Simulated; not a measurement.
# AlH3 (R-3c): Al_H, q = −2

Wanted: the geometry of Al_H at charge −2 in AlH3 (R-3c), and the states that it brings. We take a cell of 64 host atoms with 1 H taken out and 1 Al put in.

Calculated with an electronic-structure code; plane-wave PAW DFT, r2SCAN; relaxation and single points of a defect supercell at fixed charge in a uniform background.

Most raw output is cut from this account.

## 1. The structure

The cell holds 64 atoms: 17 Al and 47 H. Cell: a = 9.364 Å, b = 9.364 Å, c = 9.364 Å, α = 56.5°, β = 56.5°, γ = 56.5°. It derives from AlH3 (space group R-3c). Nearest the centre at fractional (0.375, 0.561, 0.689): Al28 at 0.00 Å, Al25 at 1.71 Å, Al58 at 1.71 Å, H31 at 2.41 Å, H23 at 2.41 Å, H29 at 2.41 Å, H13 at 2.41 Å, H32 at 2.42 Å. The cell carries charge −2.

As a file:

```xyz
64
Lattice="4.4328 2.5593 7.8409 -4.4328 2.5593 7.8409 0.0000 -5.1186 7.8409" Properties=species:S:1:pos:R:3 pbc="T T T"
Al    0.0000    0.0000    5.8806
Al    0.0000    0.0000    0.0000
H    -0.8260    1.1286    4.9005
H     1.3904    0.1510    4.9005
H     0.5644    1.2796    6.8608
H    -1.3904   -0.1510    6.8608
H     0.8260   -1.1286    6.8608
H    -0.5644   -1.2796    4.9005
Al    0.0000   -2.5593    9.8011
Al    0.0000   -2.5593    3.9204
H    -0.8260   -1.4307    8.8210
H     1.3904   -2.4083    8.8210
H     0.5644   -1.2796   10.7812
H    -1.3904   -2.7103   10.7812
H     0.8260   -3.6879   10.7812
H    -0.5644   -3.8389    8.8210
Al   -2.2164    1.2796    9.8011
Al   -2.2164    1.2796    3.9204
H    -3.0424    2.4083    8.8210
H    -0.8260    1.4307    8.8210
H    -1.6520    2.5593   10.7812
H    -3.6068    1.1286   10.7812
H    -1.3904    0.1510   10.7812
H    -2.7808    0.0000    8.8210
Al   -2.2164   -1.2796   13.7215
Al   -2.2164   -1.2796    7.8409
H    -3.0424   -0.1510   12.7414
Al   -0.8260   -1.1286   12.7414
H    -1.6520    0.0000   14.7016
H    -3.6068   -1.4307   14.7016
H    -1.3904   -2.4083   14.7016
H    -2.7808   -2.5593   12.7414
Al    2.2164    1.2796    9.8011
Al    2.2164    1.2796    3.9204
H     1.3904    2.4083    8.8210
H     3.6068    1.4307    8.8210
H     2.7808    2.5593   10.7812
H     0.8260    1.1286   10.7812
H     3.0424    0.1510   10.7812
H     1.6520    0.0000    8.8210
Al    2.2164   -1.2796   13.7215
Al    2.2164   -1.2796    7.8409
H     1.3904   -0.1510   12.7414
H     3.6068   -1.1286   12.7414
H     2.7808    0.0000   14.7016
H     0.8260   -1.4307   14.7016
H     3.0424   -2.4083   14.7016
H     1.6520   -2.5593   12.7414
Al    0.0000    2.5593   13.7215
Al    0.0000    2.5593    7.8409
H    -0.8260    3.6879   12.7414
H     1.3904    2.7103   12.7414
H     0.5644    3.8389   14.7016
H    -1.3904    2.4083   14.7016
H     0.8260    1.4307   14.7016
H    -0.5644    1.2796   12.7414
Al    0.0000    0.0000   17.6419
Al    0.0000    0.0000   11.7613
H    -0.8260    1.1286   16.6618
H     1.3904    0.1510   16.6618
H     0.5644    1.2796   18.6220
H    -1.3904   -0.1510   18.6220
H     0.8260   -1.1286   18.6220
H    -0.5644   -1.2796   16.6618
```

The host's dielectric constants go in as inputs: (4.62, 4.62, 4.82) for the electrons alone, (11.29, 11.29, 13.67) with the ions, computed on the host (DFPT, PBEsol, on the r2SCAN cell), and a cell off the functional's own equilibrium shifts the ionic part.

The cell's shortest repeat is 8.9 Å.

## 2. Geometry, r2SCAN

Random displacements of about 0.05 Å break the site symmetry at the start, so that the relaxation can reach a distorted minimum if there is one. Forces are taken at the zone centre alone. The cell holds 2 electrons more than the neutral one, with a uniform background that keeps it neutral on the whole.

qm2.relax/input.yaml

```yaml
crystal:
  lattice:
    - [2.21641367, 1.27964705, 3.92043063]
    - [-2.21641367, 1.27964705, 3.92043063]
    - [0.0, -2.55929405, 3.92043065]
  atoms:
    - { symbol: Al, position: [0.5, 0.5, 0.5] }
    - { symbol: Al, position: [0.0, 0.0, 0.0] }
    - { symbol: H, position: [0.37732822, 0.75, 0.12267178] }
    - { symbol: H, position: [0.75, 0.12267178, 0.37732822] }
    - { symbol: H, position: [0.87732822, 0.62267178, 0.25] }
    - { symbol: H, position: [0.25, 0.87732822, 0.62267178] }
    - { symbol: H, position: [0.62267178, 0.25, 0.87732822] }
    - { symbol: H, position: [0.12267178, 0.37732822, 0.75] }
  supercell: [2, 2, 2]
  defects: [{ substitution: { at: 27, symbol: Al } }]
total_charge: -2
basis:
  ecutwfc: 500
  xc_grid: 2
hamiltonian:
  xc: r2scan
kpoints:
  mp_grid: { grid: [1, 1, 1] }
scf:
  occupations: { method: fixed }
  max_iter: 100
output:
  forces: true
  charged_corrections:
    epsilon: [4.62, 4.62, 4.82]
    static_epsilon: [11.29, 11.29, 13.67]
relax:
  f_tol: 0.02
  max_steps: 80
  random_displacement: { amplitude: 0.05, seed: 7286 }
checkpoint:
  write: "../qm2.relax.run"
  compress: false
  write_wavefunctions: true
  write_every: 100000
```

Run with:

```console
> dft run input.yaml --threads 2 --pin off --max-ram 3768MiB --backend cpu --events-out ev --progress --plain --runs-dir out
```

Elapsed: 1.7 min, on 2 threads of Intel Xeon Platinum 8259CL at 2.50GHz (Skylake/Cascade Lake), shared host; peak memory 0.81 GiB.

Residual by cycle:

cycle, log10 residual and a bar from the least value:
```
        1        0.1 ##############################
       10       -1.7 ####
       19        0.1 #############################
       28       -1.9 ##
       37        0.1 ##############################
       46        0.1 ##############################
       55       -1.9 
       64       -2.0 
       73       -1.9 
       82        0.1 ##############################
       91       -2.0 
      100       -2.0
```

The run stopped without converging, so none of its numbers is a property of the system.

After 100 cycles the residual stands at 0.011, against 0.012 at cycle 51 and a least value of 0.011. The cap of 100 cycles in the input ended the loop.

The program's message: “Error: did not converge after 100 iterations: dr2 = 1.08e-2 (threshold 1.00e-5), under the density mixer `msr1`, which `scf.mixing.algorithm: auto` chose by the deck's other keys (type `scf.mixing.alg …”

## 3. Relaxing the atoms

Run again with a Fermi–Dirac width of 0.01 eV in place of fixed occupations.

qm2.relax_smeared/input.yaml, as its differences from qm2.relax/input.yaml of step 2:

```diff
@@ -25,3 +25,3 @@
 scf:
-  occupations: { method: fixed }
+  occupations: { method: fermi_dirac, width: 0.01 }
   max_iter: 100
@@ -37,3 +37,3 @@
 checkpoint:
-  write: "../qm2.relax.run"
+  write: "../qm2.relax_smeared.run"
   compress: false
```

Run time: 3 min. Hardware: 2 threads; peak memory 0.88 GiB; 5.5 min of CPU time.

The steps of the relaxation:

```tsv
step	energy less that of the first step (eV)	largest force component (eV/Å)
1	0.0000	16.3456
2	-7.2388	7.0990
3	-10.2551	2.4955
4	-11.3463	1.4686
5	-12.0522	1.0195
6	-12.5818	0.4665
7	-12.9128	0.3105
8	-13.0623	0.5097
9	-13.2021	0.2713
10	-13.3290	0.3336
11	-13.4171	0.4473
12	-13.4578	0.2119
13	-13.3281	0.9542
14	-13.4733	0.0509
15	-13.4742	0.0299
16	-13.4744	0.0072
```

Relaxation step 13 was tried and not accepted.

The atoms that moved most (Å, from the sites as typed, ahead of the random displacement, the mean shift of all atoms taken out):

```tsv
atom	dx	dy	dz	length
Al28	0.963	-0.781	0.397	1.303
H43	0.513	0.886	-0.136	1.033
Al41	0.075	0.598	-0.190	0.631
H31	-0.332	-0.207	0.283	0.483
Al58	0.277	0.179	0.058	0.335
H47	-0.044	0.273	-0.109	0.297
H46	-0.218	-0.147	0.072	0.272
Al50	-0.213	-0.101	0.114	0.262
```

The largest force component ends at 0.0072 eV/Å, within the tolerance of 0.02 eV/Å. The energy fell by 13.47 eV, counted from the randomly displaced start.

Neighbours of Al28 at the end:

```tsv
atom	distance (Å)
H48	1.654
H46	1.733
H3	2.283
Al58	2.474
Al41	2.510
Al25	2.524
H5	2.552
H13	2.565
```

## 4. Levels and charges at this geometry

Defect states can disperse in a cell of this size, so the energy is taken again at a 2×2×2 shifted mesh, on the relaxed structure. This run also reports how far each state near the gap is spread.

The sampling is now a 2×2×2 shifted mesh.

qm2.point/input.yaml

```yaml
crystal:
  checkpoint: "../qm2.relax_smeared.run"
  host: checkpoint
total_charge: -2
basis:
  ecutwfc: 500
  xc_grid: 2
hamiltonian:
  xc: r2scan
kpoints:
  mp_grid: { grid: [2, 2, 2], shift: [0.5, 0.5, 0.5] }
scf:
  occupations: { method: fermi_dirac, width: 0.01 }
  max_iter: 100
output:
  forces: true
  eigenvalues: true
  charged_corrections:
    epsilon: [4.62, 4.62, 4.82]
    static_epsilon: [11.29, 11.29, 13.67]
    defect_position: [0.375, 0.55869, 0.69131]
  eigenstates: { localisation: true }
  populations: true
  band_densities: [{ bands: [v1, v1] }, { bands: [c1, c1] }]
  write_density: true
  write_potential: true
  volumetric_format: npy
checkpoint:
  read: "../qm2.relax_smeared.run"
  write: "../qm2.point.run"
  compress: false
  write_wavefunctions: false
  write_every: 100000
```

Run time: 63 s. Hardware: 2 threads; peak memory 1.4 GiB.

Under r2SCAN at a 2×2×2 shifted mesh the largest force component on this structure is 0.30 eV/Å, so it isn't at rest in these settings.

From eigenstates.tsv, first k-point; energies on the run's zero. The participation number counts the atoms that a state is spread over, of 64; bands count from 0.

```tsv
spin	band	energy (eV)	occupation	participation	largest share on	share
both	45	0.998	2.00	33.3	H51	0.06
both	46	1.062	2.00	17.3	H47	0.17
both	47	2.227	2.00	11.9	Al28	0.24
both	48	3.414	2.00	14.4	Al28	0.17
both	49	4.672	2.00	45.8	Al58	0.06
both	50	5.245	0.79	51.2	Al28	0.06
both	51	5.500	0.00	57.7	H32	0.03
both	52	5.830	0.00	50.1	Al28	0.05
both	53	6.072	0.00	53.0	Al26	0.04
both	54	6.330	0.00	56.2	Al50	0.03
both	55	6.428	0.00	56.9	H23	0.03
```

Löwdin populations of the atoms near the centre, and their excess over far atoms of the same element, which can also hold differences between inequivalent host sites (the log counts sites from 0):

```tsv
atom	distance from the centre (Å)	electrons	excess
Al28	1.31	2.932	0.625
Al25	1.77	2.484	0.177
Al58	1.94	2.464	0.158
H23	2.28	1.243	-0.007
H29	2.33	1.236	-0.015
H27	2.36	1.251	0.001
H56	2.48	1.240	-0.011
H14	2.50	1.245	-0.006
```

Valence density in the ac plane at fractional y = 0.561, through the centre, with atoms of Al and H within 0.45 Å of it. It is the smooth field of the valence electrons, not physical close to the nuclei.

Ten steps, logarithmic in the rise over the least value, from '_' (0.0 e/Å³) to '@' (1.5 e/Å³), each cell a mean:
```
==++++==------++++****==--==++++==--::==**####**++--
==++++++==--====++++++++++==++++==------++**####**==
==++++++======++++++++++++++++++==--------++++**++++
==++++======++******++++++++++++==--------==========
--======----==++******++++++++++==::::--++++++==--::
::--====--::--++******++========--::::--++####++--::
..::::--::..::--++****++++==----::....--++%%@@%%++--
::__..........::==++++++++==--::....__..==##@@@@##==
--..__________..--==++++++==--::..____..--++##%%##++
==::..______..::--====++++++==::......::--==++****++
====--......--==++++++++++++==--::..::--==++++++++++
======--::::--++******++==++++==--::::==++****++==--
--++++==--::--++######**++==++++++------++######++--
==++++++==----==**####**++==++****++----==**####**==
++++++++==------==++**++++++++++**++==----==++**++++
==++++====----================++++++====--==========
========----==++****==----========----====++==------
--======--::==**%%%%##==----======--::--++****++==::
::::----::..--++%%@@@@**==::::----::..::++##@@%%**--
::....::::..::==**%%@@##++--..::::::....==**@@@@%%++
--..____..::::--++**####++--..______....--++##%%%%**
==::..__..::--==++++++**++==::..____..::--==++**##**
++==::....::==++**++==--======--....::--==++++++++++
==++==--::::==++****++----======--::::==******++====
```
Columns run along a (9.4 Å), rows up along c (9.4 Å). Atoms in or near the plane, at fractional coordinates: Al at (0.00, 0.00), H at (0.37, 0.22), H at (0.33, 0.44), Al at (0.00, 0.50), Al at (0.48, 0.02), H at (0.88, 0.18), H at (0.87, 0.69).

Electrostatic potential energy in the ac plane at fractional y = 0.561, through the centre, with atoms of Al and H within 0.45 Å of it. With pseudopotentials it is smooth inside the atoms' cores, unlike the true potential.

Values in eV, 13 rows by 16 columns, each cell a mean:
```
-13  -5   4   6   6   4  -4 -11 -13  -4   5   6   5   0  -5 -12
 -7  -3   4   5   4   3   4   1  -3   1   5   5   5   5   4  -1
  5   5   6   6   5   1   0   3   5   5   6   6   5   4   5   6
  7   7   7   7   7   5   1   1   5   6   7   7   5  -8  -4   6
  6   7   7   7   7   7   5   4   5   7   7   7   6   1  -6   3
 -2   5   7   7   7   6   2  -2   1   5   7   7   6   2  -8 -10
-12  -3   5   7   6   1  -1 -12 -12  -4   5   6   5   0  -9 -11
-13  -9   3   5   5   4   2  -4 -13 -11   0   5   5   4   1  -8
  1   1   4   5   4   4   6   5   1  -2   2   5   5   5   5   5
  6   6   6   6   4  -6  -1   6   6   5   6   6   5   1   3   6
  7   7   7   7   6  -2  -9   4   7   7   7   7   6  -4 -12   4
  5   7   7   7   5  -1  -9  -6   2   6   7   7   6   3  -4  -1
 -7   3   7   7   5  -1 -12  -8 -10   2   6   7   5   1 -11 -12
```
Columns run along a (9.4 Å; values clipped at the 3rd and 97th percentile), rows up along c (9.4 Å). Atoms in or near the plane, at fractional coordinates: Al at (0.00, 0.00), H at (0.37, 0.22), H at (0.33, 0.44), Al at (0.00, 0.50), Al at (0.48, 0.02), H at (0.88, 0.18), H at (0.87, 0.69).

From the caveats of place-levels on the r2SCAN run of this state at a 2×2×2 shifted mesh, each cut to its opening words:

- charge −2: how wide its charge is, is not read beside other atoms or cores, and a band state would take no correction
- charge −2: a band-filling correction moves a carrier to the host's band edge, which changes its energy by -1.730 eV
- charge −2: its alignment with the host at atomic sites is doubtful: the cell is too small to show whether the defect's potential has decayed: take a larger one
- charge −2: the host's ions (past the first shell or, of a walk that freed a part, those that it held) aren't shown at rest: they stand up to 0.626 Å off their sites, 0.21 [...]
- charge −2: the far atoms show a dipole or second moment of the defect's charge, for which the correction takes or leaves out 0.195 eV: further moments aren't read, and [...]

## 5. What came out

```
charge                                                                 : −2
total moment                                                           : none, the run has no spin polarisation
energy gained in the first finished relaxation of this state as set up : 13.47 eV, from the randomly displaced start
largest displacement from the ideal sites                              : 1.30 Å
neighbours of Al28                                                     : H 1.65, H 1.73, H 2.28, Al 2.47, Al 2.51, Al 2.52, H 2.55, H 2.57 Å
move of Al28 off its site                                              : 1.30 Å
states at the filling edge                                             : filled in part
```

What this shows: At charge −2 the cell relaxes by 13.47 eV from its start (a figure that depends in part on that start) in its first finished relaxation; after the last one (r2SCAN) atoms stand up to 1.30 Å from the ideal sites. place-levels (r2SCAN) holds charge −2 at 0 μB, and puts (−1/−2) at 3.50 eV (with band filling) above the valence top, with a gap of 3.04 eV. The energy fell by 13.474 eV from the randomly displaced start; against the sites as typed, Al28 ends farthest off, by 1.30 Å, once the mean shift is taken out. Al28 ends 1.31 Å from where it was put, so the defect's name tells the start alone. Under r2SCAN at a 2×2×2 shifted mesh, some levels at the filling edge are filled in part, under a smearing of 0.01 eV. Under r2SCAN at a 2×2×2 shifted mesh, the place-levels run that reads this state adds a band-filling term of -1.73 eV, which it does where it finds carriers beyond a band edge of the host. Fixed occupations did not converge here, and a width of 0.01 eV did. Limits: the images are only 8.9 Å apart; r2SCAN makes the gap too small and tends to spread out bound carriers; force components of up to 0.30 eV/Å remain in a run at the final settings.

[Logs are printed without paths, hosts, clocks, repeated set-up lines and the standing remarks that a program may print on its own settings, such as how far it seeks lower states.]

[Hosts, paths, dates, database ids (printed as entryN), source tags and the programs' standing remarks are cut or masked in the printed files.]

[A defect's name tells the site on which it was built; relaxed atoms can leave that site.]

[For some hosts the program warned that the k-mesh of the response run may be too coarse for force constants and the static dielectric constant; such warnings are not shown here.]
